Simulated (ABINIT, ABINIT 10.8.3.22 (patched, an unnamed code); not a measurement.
# Quasiparticle gap of BaLiF3 (Pm-3m) in ABINIT

How does a plane-wave GW calculation on BaLiF3 (Pm-3m) run from the first input to the gap?

Calculated with ABINIT 10.8.3.22 (patched build); LDA and many-body steps on it, plane waves.

## 1. The starting structure

Symmetry: Pm-3m, No. 221, cubic system. The conventional cell has a = 3.989 Å, b = 3.989 Å, c = 3.989 Å, α = 90.00°, β = 90.00°, γ = 90.00°. Ba has 12 F at 2.82 Å nearest. Li has 6 F at 1.99 Å nearest. Nearest to F lie 2 Li at 1.99 Å and 4 Ba at 2.82 Å. Farther neighbours and most contacts between anions are not listed.

Coordinates:

```cif
data_structure
_symmetry_space_group_name_H-M 'Pm-3m'
_symmetry_Int_Tables_number 221
_cell_length_a 3.9886
_cell_length_b 3.9886
_cell_length_c 3.9886
_cell_angle_alpha 90.000
_cell_angle_beta 90.000
_cell_angle_gamma 90.000
_cell_volume 63.45
loop_
_atom_site_label
_atom_site_type_symbol
_atom_site_symmetry_multiplicity
_atom_site_Wyckoff_symbol
_atom_site_fract_x
_atom_site_fract_y
_atom_site_fract_z
_atom_site_occupancy
Ba1 Ba 1 a 0.00000 0.00000 0.00000 1
Li1 Li 1 b 0.50000 0.50000 0.50000 1
F1 F 3 c 0.00000 0.50000 0.50000 1
```

The cell and positions are those that the Materials Project relaxed with its own functionals (PBE, PBE+U or r2SCAN), kept fixed. Spin-orbit coupling is left out unless a step names it.

## 2. Ground state

This step: ABINIT 10.8.3.22 (patched build); DFT, LDA, plane waves, norm-conserving pseudopotentials.

The ground-state density comes first.

Contents of run.abi:

```
acell 3*1.0 Angstrom
rprim 
  3.988581640000 0.000000000000 0.000000000000
  0.000000000000 3.988581640000 0.000000000000
  0.000000000000 0.000000000000 3.988581640000
ntypat 3
znucl 56 3 9
natom 5
typat 1 2 3 3 3
xred 
  0.000000000000 0.000000000000 0.000000000000
  0.500000000000 0.500000000000 0.500000000000
  0.000000000000 0.500000000000 0.500000000000
  0.500000000000 0.500000000000 0.000000000000
  0.500000000000 0.000000000000 0.500000000000
pp_dirpath "pseudos"
pseudos "Ba.upf, Li.upf, F.upf"
ecut 36
ngkpt 6 6 6
nshiftk 1
shiftk 0 0 0
kptopt 1
chksymbreak 0
nband 23
occopt 1
tolvrs 1e-10
nstep 60
prtwf 0
optforces 0
optstress 0
indata_prefix "in"
outdata_prefix "out"
tmpdata_prefix "tmp"
```

Run with:

```
$ abinit run.abi > log
```

Numbers of over 12 decimals in the logs are rounded to 6 here.

Log:

```text
.Version 10.8.3.22 of ABINIT. v10.8.2 released Aug 2026.

 Symmetries : space group Pm -3 m (#221); Bravais cP (primitive cubic)
================================================================================
 Values of the parameters that define the memory need of the present run
     intxc =       0    ionmov =       0      iscf =       7    lmnmax =       6
     lnmax =       6     mgfft =      45  mpssoang =       3    mqgrid =    3001
     natom =       5  nloc_mem =       1    nspden =       1   nspinor =       1
    nsppol =       1      nsym =      48    n1xccc =    2501    ntypat =       3
    occopt =       1   xclevel =       1
-    mband =          23        mffmem =           1         mkmem =          20
       mpw =        4452          nfft =       91125          nkpt =          20
================================================================================
  Rough estimation (10% accuracy) of disk space for files :
================================================================================

--------------------------------------------------------------------------------
------------- Echo of variables that govern the present computation ------------
--------------------------------------------------------------------------------
 -outvars: echo values of preprocessed input variables --------
            acell      1.8897261259E+00  1.8897261259E+00  1.8897261259E+00 Bohr

      chksymbreak           0
             ecut      3.60000000E+01 Hartree
-          fftalg         112

              ixc       -1012
              kpt      0.00000000E+00  0.00000000E+00  0.00000000E+00
                       1.66666667E-01  0.00000000E+00  0.00000000E+00
                       3.33333333E-01  0.00000000E+00  0.00000000E+00
                       5.00000000E-01  0.00000000E+00  0.00000000E+00
                       1.66666667E-01  1.66666667E-01  0.00000000E+00
                       3.33333333E-01  1.66666667E-01  0.00000000E+00
                       5.00000000E-01  1.66666667E-01  0.00000000E+00
                       3.33333333E-01  3.33333333E-01  0.00000000E+00
                       5.00000000E-01  3.33333333E-01  0.00000000E+00
   [... 9 further rows ...]
                       5.00000000E-01  5.00000000E-01  3.33333333E-01
                       5.00000000E-01  5.00000000E-01  5.00000000E-01
         kptrlatt        6    0    0      0    6    0      0    0    6
          kptrlen      4.52239616E+01
P           mkmem          20
            natom           5
            nband          23
            ngfft          45      45      45
             nkpt          20
            nstep          60
             nsym          48
           ntypat           3
              occ      2.000000  2.000000  2.000000  2.000000  2.000000  2.000000
                       2.000000  2.000000  2.000000  2.000000  2.000000  2.000000
                       2.000000  2.000000  2.000000  2.000000  2.000000  0.000000
                       0.000000  0.000000  0.000000  0.000000  0.000000
        optforces           0
        optstress           0
            prtwf           0
            rprim      3.9885816400E+00  0.0000000000E+00  0.0000000000E+00
[...]
spgroup         221

           tolvrs      1.00000000E-10

             xred      0.0000000000E+00  0.0000000000E+00  0.0000000000E+00
[...]
znucl       56.00000    3.00000    9.00000

================================================================================

 chkinp: Checking input parameters for consistency.

================================================================================
== DATASET  1 ==================================================================
-   mpi_nproc: 1, omp_nthreads: -1 (-1 if OMP is not activated)

--- !DatasetInfo
iteration_state: {dtset: 1, }
dimensions: {natom: 5, nkpt: 20, mband: 23, nsppol: 1, nspinor: 1, nspden: 1, mpw: 4452, }
cutoff_energies: {ecut:  36.0, pawecutdg:  -1.0, }
electrons: {nelect:   3.40000000E+01, charge:   0.00000000E+00, occopt:   1.00000000E+00, tsmear:   1.00000000E-02, }

 Real(R)+Recip(G) space primitive vectors, cartesian coordinates (Bohr,Bohr^-1):
 R(1)=  7.5373269  0.0000000  0.0000000  G(1)=  0.1326730  0.0000000  0.0000000
 R(2)=  0.0000000  7.5373269  0.0000000  G(2)=  0.0000000  0.1326730  0.0000000
 R(3)=  0.0000000  0.0000000  7.5373269  G(3)=  0.0000000  0.0000000  0.1326730
 Unit cell volume ucvol=  4.2820532E+02 bohr^3
 Angles (23,13,12)=  9.00000000E+01  9.00000000E+01  9.00000000E+01 degrees

 getcut: wavevector=  0.0000  0.0000  0.0000  ngfft=  45  45  45
         ecut(hartree)=     36.000   => boxcut(ratio)=   2.16132

--- Pseudopotential description ------------------------------------------------
- Ba Generated using ONCVPSP code by D. R. Hamann
- 56.00000  10.00000  180309                  znucl, zion, pspdat
12 -1012 2 -1 1912                            pspcod,pspxc,lmax,lloc,mmax
     nproj     2     2     2
  pspatm : epsatm=   25.95172157
         --- l  ekb(1:nproj) -->
[...]
pspatm: atomic psp has been read  and splines computed

- Li Generated using ONCVPSP code by D. R. Hamann
-  3.00000   3.00000  180309                  znucl, zion, pspdat
12 -1012 1 -1 1944                            pspcod,pspxc,lmax,lloc,mmax
     nproj     2     2     0
  pspatm : epsatm=    2.61415252
         --- l  ekb(1:nproj) -->
[...]
pspatm: atomic psp has been read  and splines computed

- F Generated using ONCVPSP code by D. R. Hamann
-  9.00000   7.00000  201202                  znucl, zion, pspdat
12 -1012 2 -1 824                             pspcod,pspxc,lmax,lloc,mmax
     nproj     2     2     1
  pspatm : epsatm=    4.94580260
         --- l  ekb(1:nproj) -->
[...]
2   -2.364936
 pspatm: atomic psp has been read  and splines computed

   1.47571158E+03                                ecore*ucvol(ha*bohr**3)
--------------------------------------------------------------------------------

_setup2: Arith. and geom. avg. npw (full set) are    4418.495    4418.462

================================================================================

--- !BeginCycle
iteration_state: {dtset: 1, }
solver: {iscf: 7, nstep: 60, nline: 4, wfoptalg: 0, }
tolerances: {tolvrs: 1.00E-10, }

     iter   Etot(hartree)      deltaE(h)  residm     vres2
 ETOT  1  -109.22402113057    -1.092E+02 1.272E-01 5.831E+02
 ETOT  2  -109.27786513155    -5.384E-02 9.620E-03 3.371E+02
 ETOT  3  -109.41104291568    -1.332E-01 3.054E-03 2.973E+01
 ETOT  4  -109.41667892324    -5.636E-03 8.824E-04 2.769E-01
 ETOT  5  -109.41674791018    -6.899E-05 3.959E-03 3.542E-03
 ETOT  6  -109.41674809765    -1.875E-07 4.415E-03 5.670E-05
 ETOT  7  -109.41674811758    -1.993E-08 1.093E-03 5.200E-07
 ETOT  8  -109.41674811763    -5.276E-11 2.871E-04 9.391E-09
 ETOT  9  -109.41674811764    -4.448E-12 4.859E-05 7.397E-10
 ETOT 10  -109.41674811763     7.390E-12 2.774E-05 4.723E-13

 At SCF step   10       vres2   =  4.72E-13 < tolvrs=  1.00E-10 =>converged.

--- !ResultsGS
iteration_state: {dtset: 1, }
comment   : Summary of ground state results
lattice_vectors:
- [  7.5373269,   0.0000000,   0.0000000, ]
- [  0.0000000,   7.5373269,   0.0000000, ]
- [  0.0000000,   0.0000000,   7.5373269, ]
lattice_lengths: [   7.53733,    7.53733,    7.53733, ]
lattice_angles: [ 90.000,  90.000,  90.000, ] # degrees, (23, 13, 12)
lattice_volume:   4.2820532E+02
convergence: {deltae:  7.390E-12, res2:  4.723E-13, residm:  2.774E-05, diffor:  0.000E+00, }
etotal    :  -1.09416748E+02
entropy   :   0.00000000E+00
fermie    :   6.57595701E-02
cartesian_stress_tensor: null
pressure_GPa: null
xred      :
- [  0.0000E+00,   0.0000E+00,   0.0000E+00, Ba]
- [  5.0000E-01,   5.0000E-01,   5.0000E-01, Li]
- [  0.0000E+00,   5.0000E-01,   5.0000E-01,  F]
- [  5.0000E-01,   5.0000E-01,   0.0000E+00,  F]
- [  5.0000E-01,   0.0000E+00,   5.0000E-01,  F]
cartesian_forces: null
force_length_stats: {min: null, max: null, mean: null, }

 Integrated electronic density in atomic spheres:
 ------------------------------------------------
 Atom  Sphere_radius  Integrated_density
[...]
================================================================================

 ----iterations are completed or convergence reached----

 Mean square residual over all n,k,spin=   14.396E-08; max=  27.745E-06
 reduced coordinates (array xred) for    5 atoms
       0.000000000000      0.000000000000      0.000000000000
       0.500000000000      0.500000000000      0.500000000000
       0.000000000000      0.500000000000      0.500000000000
       0.500000000000      0.500000000000      0.000000000000
       0.500000000000      0.000000000000      0.500000000000
 rms dE/dt=  0.0000E+00; max dE/dt=  0.0000E+00; dE/dt below (all hartree)
    1       0.000000000000      0.000000000000      0.000000000000
    2       0.000000000000      0.000000000000      0.000000000000
    3       0.000000000000      0.000000000000      0.000000000000
    4       0.000000000000      0.000000000000      0.000000000000
    5       0.000000000000      0.000000000000      0.000000000000

 cartesian coordinates (angstrom) at end:
    1      0.000000     0.000000     0.000000
    2      1.994291     1.994291     1.994291
    3      0.000000     1.994291     1.994291
    4      1.994291     1.994291     0.000000
    5      1.994291     0.000000     1.994291
 length scales=  1.889726125908  1.889726125908  1.889726125908 bohr
              =  1.000000000000  1.000000000000  1.000000000000 angstroms
 prteigrs : about to open file out_EIG
 Fermi (or HOMO) energy (hartree) =   0.06576   Average Vxc (hartree)=  -0.40083
 Eigenvalues (hartree) for nkpt=  20  k points:
 kpt#   1, nband= 23, wtk=  0.00463, kpt=  0.0000  0.0000  0.0000 (reduced coord)
  -1.38804   -0.79605   -0.63903   -0.62414   -0.62414   -0.24284   -0.24284   -0.24284
  -0.00421   -0.00421   -0.00421    0.03489    0.03489    0.03489    0.06576    0.06576
   0.06576    0.30648    0.30648    0.35625    0.42839    0.42839    0.42839
 prteigrs : prtvol=0 or 1, do not print more k-points.

--- !EnergyTerms
iteration_state     : {dtset: 1, }
comment             : Components of total free energy in Hartree
kinetic             :  6.01648665057845E+01
hartree             :  2.52569011033207E+01
xc                  : -2.46028405898498E+01
Ewald energy        : -7.97678121165285E+01
psp_core            :  3.44627101181395E+00
local_psp           : -8.47854453011055E+01
non_local_psp       : -9.12868873106594E+00
total_energy        : -1.09416748117631E+02
total_energy_eV     : -2.97738139480806E+03
band_energy         : -9.14774068356855E+00

== END DATASET(S) ==============================================================
================================================================================

 -outvars: echo values of variables after computation  --------
           etotal     -1.0941674812E+02
            nband          23
             nkpt          20
          spgroup         221
 [... the other variables as echoed above ...]

 Calculation completed.
```

Elapsed: 52 s, on 1 MPI rank of Arm Neoverse V2, shared host; peak memory 0.1 GiB.

Numbers from this step:

```yaml
total_energy: -2977.3814 eV
gap: 6.550 eV
k_of_the_valence_top: 0, 0, 0
k_of_the_conduction_bottom: 0, 0, 0
least_direct_gap: 6.550 eV
```

The gap is direct, at Γ.

[end of part 1 of 3]

[Paths, hosts, dates, memory and timing lines, banners, echoed tables and standing remarks are left out of the program output.]

[Logs are printed without paths, hosts, clocks, repeated set-up lines and the standing remarks that a program may print on its own settings, such as how far it seeks lower states.]

[Runs of the session that timed out or met a known fault of the program may be left out.]

[Hosts, paths, dates, database ids (printed as entryN), source tags and the programs' standing remarks are cut or masked in the printed files.]

[G0W0 gaps are taken among the corrected bands and points alone; a level outside them can change the order at an edge.]

[Where the unnamed code stands beside ABINIT at settings called matched, ABINIT's density can come from a denser mesh and the files from another edition; pairs whose starting gaps differed by over 0.03 eV were left out, so agreement reads better than it is.]
